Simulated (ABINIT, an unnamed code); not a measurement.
# Cs (Im-3m): electron-phonon coupling, part 3 of 6

Aim: phonons of metallic Cs (Im-3m) and how strongly they couple to the electrons.

ABINIT 10.8.3; DFT PBE, scalar-relativistic, plane waves, PseudoDojo norm-conserving pseudopotentials.

So far. Step 3 (Relaxation): The volume changes by +4.8 % in this run and stands +4.8 % from the first cell. The relaxed cell has a = 6.163 Å (conventional setting).

## 7. Interpolated phonon bands

anaddb transforms the dynamical matrices to force constants and back along the path; points of the mesh come back as solved, but for the sum rule and, in polar crystals, the LO-TO term at Γ; the rest is interpolation.

anaddb.abi reads:

```
ddb_filepath "all_DDB"
output_file "anaddb.abo"
outdata_prefix "anaddb"
ifcflag 1
ngqpt 4 4 4
nqshft 1
q1shft 0.0 0.0 0.0
asr 1
chneut 0
dipdip 0
dipquad 0
quadquad 0
enunit 0
eivec 0
nph1l 62
qph1l 
    0.0 0.0 0.0 1.0
    0.05 -0.05 0.05 1.0
    0.1 -0.1 0.1 1.0
    0.15 -0.15 0.15 1.0
    0.2 -0.2 0.2 1.0
    0.25 -0.25 0.25 1.0
    0.3 -0.3 0.3 1.0
    0.35 -0.35 0.35 1.0
    0.4 -0.4 0.4 1.0
    0.45 -0.45 0.45 1.0
    0.5 -0.5 0.5 1.0
    0.45 -0.45 0.5 1.0
    0.4 -0.4 0.5 1.0
    0.35 -0.35 0.5 1.0
    0.3 -0.3 0.5 1.0
    0.25 -0.25 0.5 1.0
    0.2 -0.2 0.5 1.0
    0.15 -0.15 0.5 1.0
    0.1 -0.1 0.5 1.0
    0.05 -0.05 0.5 1.0
    0.0 0.0 0.5 1.0
    0.0 0.0 0.45 1.0
    0.0 0.0 0.4 1.0
    0.0 0.0 0.35 1.0
    0.0 0.0 0.3 1.0
    0.0 0.0 0.25 1.0
    0.0 0.0 0.2 1.0
    0.0 0.0 0.15 1.0
    0.0 0.0 0.1 1.0
    0.0 0.0 0.05 1.0
    0.0 0.0 0.0 1.0
    0.025 0.025 0.025 1.0
    0.05 0.05 0.05 1.0
    0.075 0.075 0.075 1.0
    0.1 0.1 0.1 1.0
    0.125 0.125 0.125 1.0
    0.15 0.15 0.15 1.0
    0.175 0.175 0.175 1.0
    0.2 0.2 0.2 1.0
    0.225 0.225 0.225 1.0
    0.25 0.25 0.25 1.0
    0.275 0.175 0.275 1.0
    0.3 0.1 0.3 1.0
    0.325 0.025 0.325 1.0
    0.35 -0.05 0.35 1.0
    0.375 -0.125 0.375 1.0
    0.4 -0.2 0.4 1.0
    0.425 -0.275 0.425 1.0
    0.45 -0.35 0.45 1.0
    0.475 -0.425 0.475 1.0
    0.5 -0.5 0.5 1.0
    0.25 0.25 0.25 1.0
    0.225 0.225 0.275 1.0
    0.2 0.2 0.3 1.0
    0.175 0.175 0.325 1.0
    0.15 0.15 0.35 1.0
    0.125 0.125 0.375 1.0
    0.1 0.1 0.4 1.0
    0.075 0.075 0.425 1.0
    0.05 0.05 0.45 1.0
    0.025 0.025 0.475 1.0
    0.0 0.0 0.5 1.0
```

mrgddb.in reads:

```
all_DDB
merged
8
dfpt_gammao_DDB
dfpt_qo_DS1_DDB
dfpt_qo_DS2_DDB
dfpt_qo_DS3_DDB
dfpt_qo_DS4_DDB
dfpt_qo_DS5_DDB
dfpt_qo_DS6_DDB
dfpt_qo_DS7_DDB
```

Launch:

```
mrgddb < mrgddb.in > mrgddb.log
OMP_NUM_THREADS=1 anaddb anaddb.abi > anaddb.log
```

Numbers of over 12 decimals in the logs are rounded to 6 here.

anaddb.abo, the main output file:

```text
[banners, grids, parts of the stress and lines that vanish by symmetry left out]
-outvars_anaddb: echo values of input variables ----------------------

 Flags :
[...]
Phonon wavevector (reduced coordinates) :  0.00000  0.00000  0.00000
 Phonon energies in Hartree :
[...]
Phonon frequencies in cm-1    :
-  0.000000E+00  0.000000E+00  0.000000E+00
[...]
Phonon wavevector (reduced coordinates) :  0.05000 -0.05000  0.05000
 Phonon energies in Hartree :
[...]
Phonon frequencies in cm-1    :
-  4.739501E+00  4.739501E+00  5.817719E+00
[...]
Phonon wavevector (reduced coordinates) :  0.10000 -0.10000  0.10000
 Phonon energies in Hartree :
[...]
Phonon frequencies in cm-1    :
-  9.428558E+00  9.428558E+00  1.132873E+01
[...]
Phonon wavevector (reduced coordinates) :  0.15000 -0.15000  0.15000
 Phonon energies in Hartree :
[...]
Phonon frequencies in cm-1    :
-  1.398766E+01  1.398766E+01  1.629667E+01
  Phonon wavevector (reduced coordinates) :  0.20000 -0.20000  0.20000
 Phonon energies in Hartree :
[...]
Phonon frequencies in cm-1    :
-  1.830502E+01  1.830502E+01  2.059590E+01
  Phonon wavevector (reduced coordinates) :  0.25000 -0.25000  0.25000
 Phonon energies in Hartree :
[...]
Phonon frequencies in cm-1    :
-  2.225721E+01  2.225721E+01  2.420510E+01
  Phonon wavevector (reduced coordinates) :  0.30000 -0.30000  0.30000
 Phonon energies in Hartree :
[...]
Phonon frequencies in cm-1    :
-  2.572871E+01  2.572871E+01  2.716075E+01
  Phonon wavevector (reduced coordinates) :  0.35000 -0.35000  0.35000
 Phonon energies in Hartree :
[...]
Phonon frequencies in cm-1    :
-  2.861218E+01  2.861218E+01  2.949867E+01
  Phonon wavevector (reduced coordinates) :  0.40000 -0.40000  0.40000
 Phonon energies in Hartree :
[...]
Phonon frequencies in cm-1    :
-  3.079699E+01  3.079699E+01  3.121729E+01
  Phonon wavevector (reduced coordinates) :  0.45000 -0.45000  0.45000
 Phonon energies in Hartree :
[...]
Phonon frequencies in cm-1    :
-  3.216984E+01  3.216984E+01  3.227902E+01
  Phonon wavevector (reduced coordinates) :  0.50000 -0.50000  0.50000
 Phonon energies in Hartree :
[...]
Phonon frequencies in cm-1    :
-  3.263936E+01  3.263936E+01  3.263936E+01
  Phonon wavevector (reduced coordinates) :  0.45000 -0.45000  0.50000
 Phonon energies in Hartree :
[...]
Phonon frequencies in cm-1    :
-  3.218624E+01  3.240458E+01  3.267773E+01
  Phonon wavevector (reduced coordinates) :  0.40000 -0.40000  0.50000
 Phonon energies in Hartree :
[...]
Phonon frequencies in cm-1    :
-  3.085523E+01  3.171865E+01  3.279535E+01
  Phonon wavevector (reduced coordinates) :  0.35000 -0.35000  0.50000
 Phonon energies in Hartree :
[...]
Phonon frequencies in cm-1    :
-  2.872781E+01  3.063456E+01  3.299657E+01
[...]
Phonon wavevector (reduced coordinates) :  0.17500  0.17500  0.32500
 Phonon energies in Hartree :
[...]
Phonon frequencies in cm-1    :
-  2.000630E+01  2.526676E+01  3.063206E+01
  Phonon wavevector (reduced coordinates) :  0.15000  0.15000  0.35000
 Phonon energies in Hartree :
[...]
Phonon frequencies in cm-1    :
-  1.778310E+01  2.472149E+01  3.180457E+01
  Phonon wavevector (reduced coordinates) :  0.12500  0.12500  0.37500
 Phonon energies in Hartree :
[...]
Phonon frequencies in cm-1    :
-  1.550869E+01  2.408238E+01  3.278952E+01
  Phonon wavevector (reduced coordinates) :  0.10000  0.10000  0.40000
 Phonon energies in Hartree :
[...]
Phonon frequencies in cm-1    :
-  1.323992E+01  2.340391E+01  3.358799E+01
  Phonon wavevector (reduced coordinates) :  0.07500  0.07500  0.42500
 Phonon energies in Hartree :
[...]
Phonon frequencies in cm-1    :
-  1.106663E+01  2.275518E+01  3.420297E+01
  Phonon wavevector (reduced coordinates) :  0.05000  0.05000  0.45000
 Phonon energies in Hartree :
[...]
Phonon frequencies in cm-1    :
-  9.142774E+00  2.221349E+01  3.463833E+01
  Phonon wavevector (reduced coordinates) :  0.02500  0.02500  0.47500
 Phonon energies in Hartree :
[...]
Phonon frequencies in cm-1    :
-  7.732774E+00  2.185228E+01  3.489776E+01
  Phonon wavevector (reduced coordinates) :  0.00000  0.00000  0.50000
 Phonon energies in Hartree :
[...]
Phonon frequencies in cm-1    :
-  7.196234E+00  2.172527E+01  3.498393E+01
-
```

Numbers from this step:

- lowest frequency on the path: 0 cm⁻¹

Anaddb. Phonon branches along the path, in cm⁻¹:

| point | branch 1 | branch 2 | branch 3 |
| --- | --- | --- | --- |
| Γ | 0 | 0 | 0 |
| halfway | 22 | 22 | 24 |
| H | 33 | 33 | 33 |
| halfway | 23 | 28 | 34 |
| N | 7 | 22 | 35 |
| halfway | 5 | 15 | 24 |
| Γ | 0 | 0 | 0 |
| halfway | 14 | 14 | 28 |
| P | 26 | 26 | 26 |
| halfway | 17 | 31 | 31 |
| H | 33 | 33 | 33 |
| jump to P | 26 | 26 | 26 |
| halfway | 16 | 24 | 33 |
| N | 7 | 22 | 35 |

The phonon branches as a text plot (rows in cm⁻¹):

```
     34 |                ******                               ***
     33 |          ******      *                        ***
     31 |         *   *         *            **     **** *   *
     30 |        *     **                   *      *    *   *
     28 |        *     *                   *   *  *
     27 |       *        *                       *         *
     26 |       *       * *                     *      *   **
     24 |     **                 *        *    *           * **
     23 |     **         * **                    *             **
     21 |    *               ***              *       *
     20 |                 *     * *      *   *              *
     18 |    *                                    *          *
     17 |   *                               *        *
     15 |                        * *               **
     14 |   *                              *                  *
     12 |                         *     *
     11 |  *               *        *     *
      9 |  *                       *                           *
      8 |                   *            *                      *
      7 |                    ****   *  *
      5 | *                      **  *  *
      4 |                          * *
      2 |                           *  *
      1 |*                           **
         Γ           H       N        Γ         P        H|P    N
```

All branches are real along the path.

## 8. Density of states

Sums over the zone need many more wavevectors than were solved, so the interpolation is sampled on a dense mesh.

anaddb.abi reads:

```
ddb_filepath "all_DDB"
output_file "anaddb.abo"
outdata_prefix "anaddb"
ifcflag 1
ngqpt 4 4 4
nqshft 1
q1shft 0.0 0.0 0.0
asr 1
chneut 0
dipdip 0
dipquad 0
quadquad 0
prtdos 2
ng2qpt 10 10 10
dosdeltae 4.5563e-06
ntemper 11
temperinc 100.0
tempermin 0.0
```

Launch:

```
OMP_NUM_THREADS=1 anaddb anaddb.abi > anaddb.log
```

anaddb.abo, the main output file:

```text
[banners, grids, parts of the stress and lines that vanish by symmetry left out]
-outvars_anaddb: echo values of input variables ----------------------

 Flags :
     ifcflag         1
 Miscellaneous information :
         asr         1
      chneut         0
 Interatomic Force Constants Inputs :
      dipdip         0
     dipquad         0
    quadquad         0
      ifcana         0
      ifcout         0
 Description of grid 1 :
        brav         1
       ngqpt         4         4         4
      nqshft         1
      q1shft
                     0.00000000E+00  0.00000000E+00  0.00000000E+00
 Phonon DOS information :
   dosdeltae  4.55630000E-06
    dossmear  4.55633525E-06
 Description of grid 2 (Fourier interp. or BZ sampling):
      ng2qpt        10        10        10
      ngrids         4
      q2shft         0.00000000E+00  0.00000000E+00  0.00000000E+00

================================================================================

 read the DDB information and perform some checks

  ==== Info on the Cryst% object ====
 Real(R)+Recip(G) space primitive vectors, cartesian coordinates (Bohr,Bohr^-1):
 R(1)= -5.8234123  5.8234123  5.8234123  G(1)=  0.0000000  0.0858603  0.0858603
 R(2)=  5.8234123 -5.8234123  5.8234123  G(2)=  0.0858603  0.0000000  0.0858603
 R(3)=  5.8234123  5.8234123 -5.8234123  G(3)=  0.0858603  0.0858603  0.0000000
 Unit cell volume ucvol=  7.8993728E+02 bohr^3
 Angles (23,13,12)=  1.09471221E+02  1.09471221E+02  1.09471221E+02 degrees
 Time-reversal symmetry is present
 Reduced atomic positions [iatom, xred, symbol]:
    1)    0.0000000  0.0000000  0.0000000  Cs

 DDB file with 8 blocks has been read.

================================================================================

 Calculation of the interatomic forces

       Homogeneous q point set in the B.Z.
 Grid q points  :       64
  1)   0.00000000E+00  0.00000000E+00  0.00000000E+00
  2)   2.50000000E-01  0.00000000E+00  0.00000000E+00
  3)   5.00000000E-01  0.00000000E+00  0.00000000E+00
  4)  -2.50000000E-01  0.00000000E+00  0.00000000E+00
  5)   0.00000000E+00  2.50000000E-01  0.00000000E+00
  6)   2.50000000E-01  2.50000000E-01  0.00000000E+00
  7)   5.00000000E-01  2.50000000E-01  0.00000000E+00
  8)  -2.50000000E-01  2.50000000E-01  0.00000000E+00
  9)   0.00000000E+00  5.00000000E-01  0.00000000E+00
 10)   2.50000000E-01  5.00000000E-01  0.00000000E+00
 11)   5.00000000E-01  5.00000000E-01  0.00000000E+00
 12)  -2.50000000E-01  5.00000000E-01  0.00000000E+00
 13)   0.00000000E+00 -2.50000000E-01  0.00000000E+00
 14)   2.50000000E-01 -2.50000000E-01  0.00000000E+00
[...]
58)   2.50000000E-01  5.00000000E-01 -2.50000000E-01
 59)   5.00000000E-01  5.00000000E-01 -2.50000000E-01
 60)  -2.50000000E-01  5.00000000E-01 -2.50000000E-01
 61)   0.00000000E+00 -2.50000000E-01 -2.50000000E-01
 62)   2.50000000E-01 -2.50000000E-01 -2.50000000E-01
 63)   5.00000000E-01 -2.50000000E-01 -2.50000000E-01
 64)  -2.50000000E-01 -2.50000000E-01 -2.50000000E-01

 The interatomic forces have been obtained

================================================================================

 Calculation of phonon density of states

 Average speed of sound partial sums:     0.3730334314E-03 (at units)
-                                   =           0.8161 [km/s]

 Debye frequency from partial sums:     0.1572897924E-03 (Ha)
-                                 =     0.1034917118E+01 (THz)
-Debye temperature from partial sums:     0.4966818809E+02 (K)

 Average speed of sound:     0.2504001572E-03 (at units)
-                      =           0.5478 [km/s]

 Debye frequency from DOS:     0.1055813914E-03 (Ha)
-                        =     0.6946921834E+00 (THz)
-Debye temperature from DOS:     0.3333996649E+02 (K)

-
```

Read from the output:

```yaml
share_of_modes_beyond_3i_cm_minus1_on_the_dense_interpolated_mesh: 0
zero_point_energy_per_atom: 4.14 meV
heat_capacity_at_300_k: 24.92 J/(mol atoms K)
vibrational_entropy_at_300_k: 82.72 J/(mol atoms K)
```

The phonon density of states has structure finer than the step of the table below, so its rows give means over 5 cm⁻¹, whole bins alone (the curve runs from -30 to 65 cm⁻¹). Peaks (cm⁻¹: height): 14.0: 0.112, 22.0: 0.133, 32.0: 0.249.

Tetrahedra. The phonon density of states by wavenumber; means over each step:

| wavenumber (cm⁻¹) | phonon density of states (1/cm⁻¹/cell) |
| --- | --- |
| -5 | 0 |
| 0 | 5.5e-4 |
| 5 | 0.0122 |
| 10 | 0.0735 |
| 15 | 0.0989 |
| 20 | 0.0995 |
| 25 | 0.119 |
| 30 | 0.134 |
| 35 | 0.0562 |
| 40 | 0 |

Harmonic thermodynamic functions per atom, summed over the density of states scaled to three modes an atom; melting is ignored. Thermodynamic functions:

| T (K) | F_vib (meV/atom) | S (J/mol-atom/K) | C_V (J/mol-atom/K) |
| --- | --- | --- | --- |
| 0 | 4.14 | 0 | 0 |
| 50 | -6.53 | 38.49 | 24.01 |
| 100 | -31.35 | 55.43 | 24.7 |
| 200 | -98.72 | 72.63 | 24.88 |
| 300 | -179.6 | 82.72 | 24.92 |
| 400 | -269.2 | 89.89 | 24.93 |
| 500 | -365.4 | 95.46 | 24.93 |
| 600 | -466.7 | 100 | 24.94 |
| 700 | -572.4 | 103.8 | 24.94 |
| 800 | -681.8 | 107.2 | 24.94 |
| 900 | -794.4 | 110.1 | 24.94 |
| 1000 | -910 | 112.7 | 24.94 |

At 300 K the heat capacity has reached 100 % of the Dulong-Petit value.

## 9. Levels on a dense mesh

The coupling is a sum over pairs of states at the Fermi level and needs a much denser mesh than the density does.

nscf.abi reads:

```
# bands on a dense mesh
iscf -2
getden_filepath "gso_DEN"
tolwfr 1.0d-16
nbdbuf 2
prtwf 1

# basis, mesh and filling
ecut 19.0
ngkpt 16 16 16
nshiftk 1
shiftk 0.0 0.0 0.0
istwfk *1
occopt 7
tsmear 0.01
nband 10
nstep 100
diemac 1000000.0
prtebands 0
prtgsr 0

# cell and atoms
acell 3*1.0 Angstrom
rprim 
    -3.081617079 3.081617079 3.081617079
    3.081617079 -3.081617079 3.081617079
    3.081617079 3.081617079 -3.081617079
ntypat 1
znucl 55
natom 1
typat 1
xred 
    0.0 0.0 0.0
pp_dirpath "./pseudo"
pseudos "Cs.upf"
```

Launch:

```
OMP_NUM_THREADS=1 mpirun -n 4 abinit nscf.abi > nscf.log
```

nscf.abo, the main output file:

```text
[banners, grids, parts of the stress and lines that vanish by symmetry left out]
- input  file    -> nscf.abi
- output file    -> nscf.abo
- root for input  files -> nscfi
[...]
Symmetries : space group Im -3 m (#229); Bravais cI (body-center cubic)
[...]
mpw =        3168          nfft =       64000          nkpt =         145
[...]
== DATASET  1 ==================================================================
[...]
cutoff_energies: {ecut:  19.0, pawecutdg:  -1.0, }
[...]
-outvars: echo values of variables after computation
            acell      1.8897261259E+00  1.8897261259E+00  1.8897261259E+00 Bohr
================================================================================
```

(Continued in part 4 of 6.)

[Host names and launcher messages were left out of these logs when they were recorded.]

[Logs are printed without paths, hosts, clocks, repeated set-up lines and the standing remarks that a program may print on its own settings, such as how far it seeks lower states.]

[Hosts, paths, dates, database ids (printed as entryN), source tags and the programs' standing remarks are cut or masked in the printed files.]
